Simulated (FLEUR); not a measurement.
```json
{"subject": "EuO: which magnetic order is lowest", "lattice_ang": [[0.0, 2.572, 2.572], [2.572, 0.0, 2.572], [2.572, 2.572, 0.0]], "atoms": [["Eu", 0.0, 0.0, 0.0], ["O", 0.5, 0.5, 0.5]], "method": "PBE with U = 6.7 eV, J = 0.7 eV on Eu f; all-electron FLAPW, Dirac cores, scalar-relativistic bands (and 1 further level or step)", "program": "FLEUR MaX-R8.1", "settings_of_one_run": "kmax 3.6 1/bohr, gmax 10.8 1/bohr, muffin tin radii Eu: 2.8, O: 1.71 bohr, lmax Eu: [10, 8], O: [6, 4], hist occupations, smearing width 0.05 eV, mixer Anderson, mixing 0.05, max iterations 130, stop 0.0001 me/bohr³, collinear spin, 8×8×8 k-mesh, double counting FLL, mesh matched on, seeded occupations whole cubic f orbitals, Hund's first rule, starting moments 7 0 μB", "cost": "3 runs, 3.4 min in all on 4 MPI ranks of Arm Neoverse N1, shared host (the runs of this entry)", "notes": "The run is spin-polarised, with a total moment of 7.00 μB a cell. This is the lowest of 2 finished starts, no proof of the ground state.", "results": {"lowest_state_found": "ferromagnetic (initial ferro +)", "largest_site_spin_moment": "6.95 μB", "next_finished_state": "antiferromagnetic, 21.9 meV a seeded atom higher", "orbital_moment_on_the_atom_of_largest_spin_along_its_spin_spin_orbit_run": "-0.0243 μB", "spin_plus_orbital_moment": "Eu 6.92 μB"}}
```

[Logs and program files are shortened in this print: banners, set-up blocks, solver, clock and traceback lines can be left out without a mark of their own.]

[Logs are printed without paths, hosts, clocks, repeated set-up lines and the standing remarks that a program may print on its own settings, such as how far it seeks lower states.]

[Hosts, paths, dates, database ids (printed as entryN), source tags and the programs' standing remarks are cut or masked in the printed files.]

[Where a cell is said to come from a database of computed structures, the database is the Materials Project.]
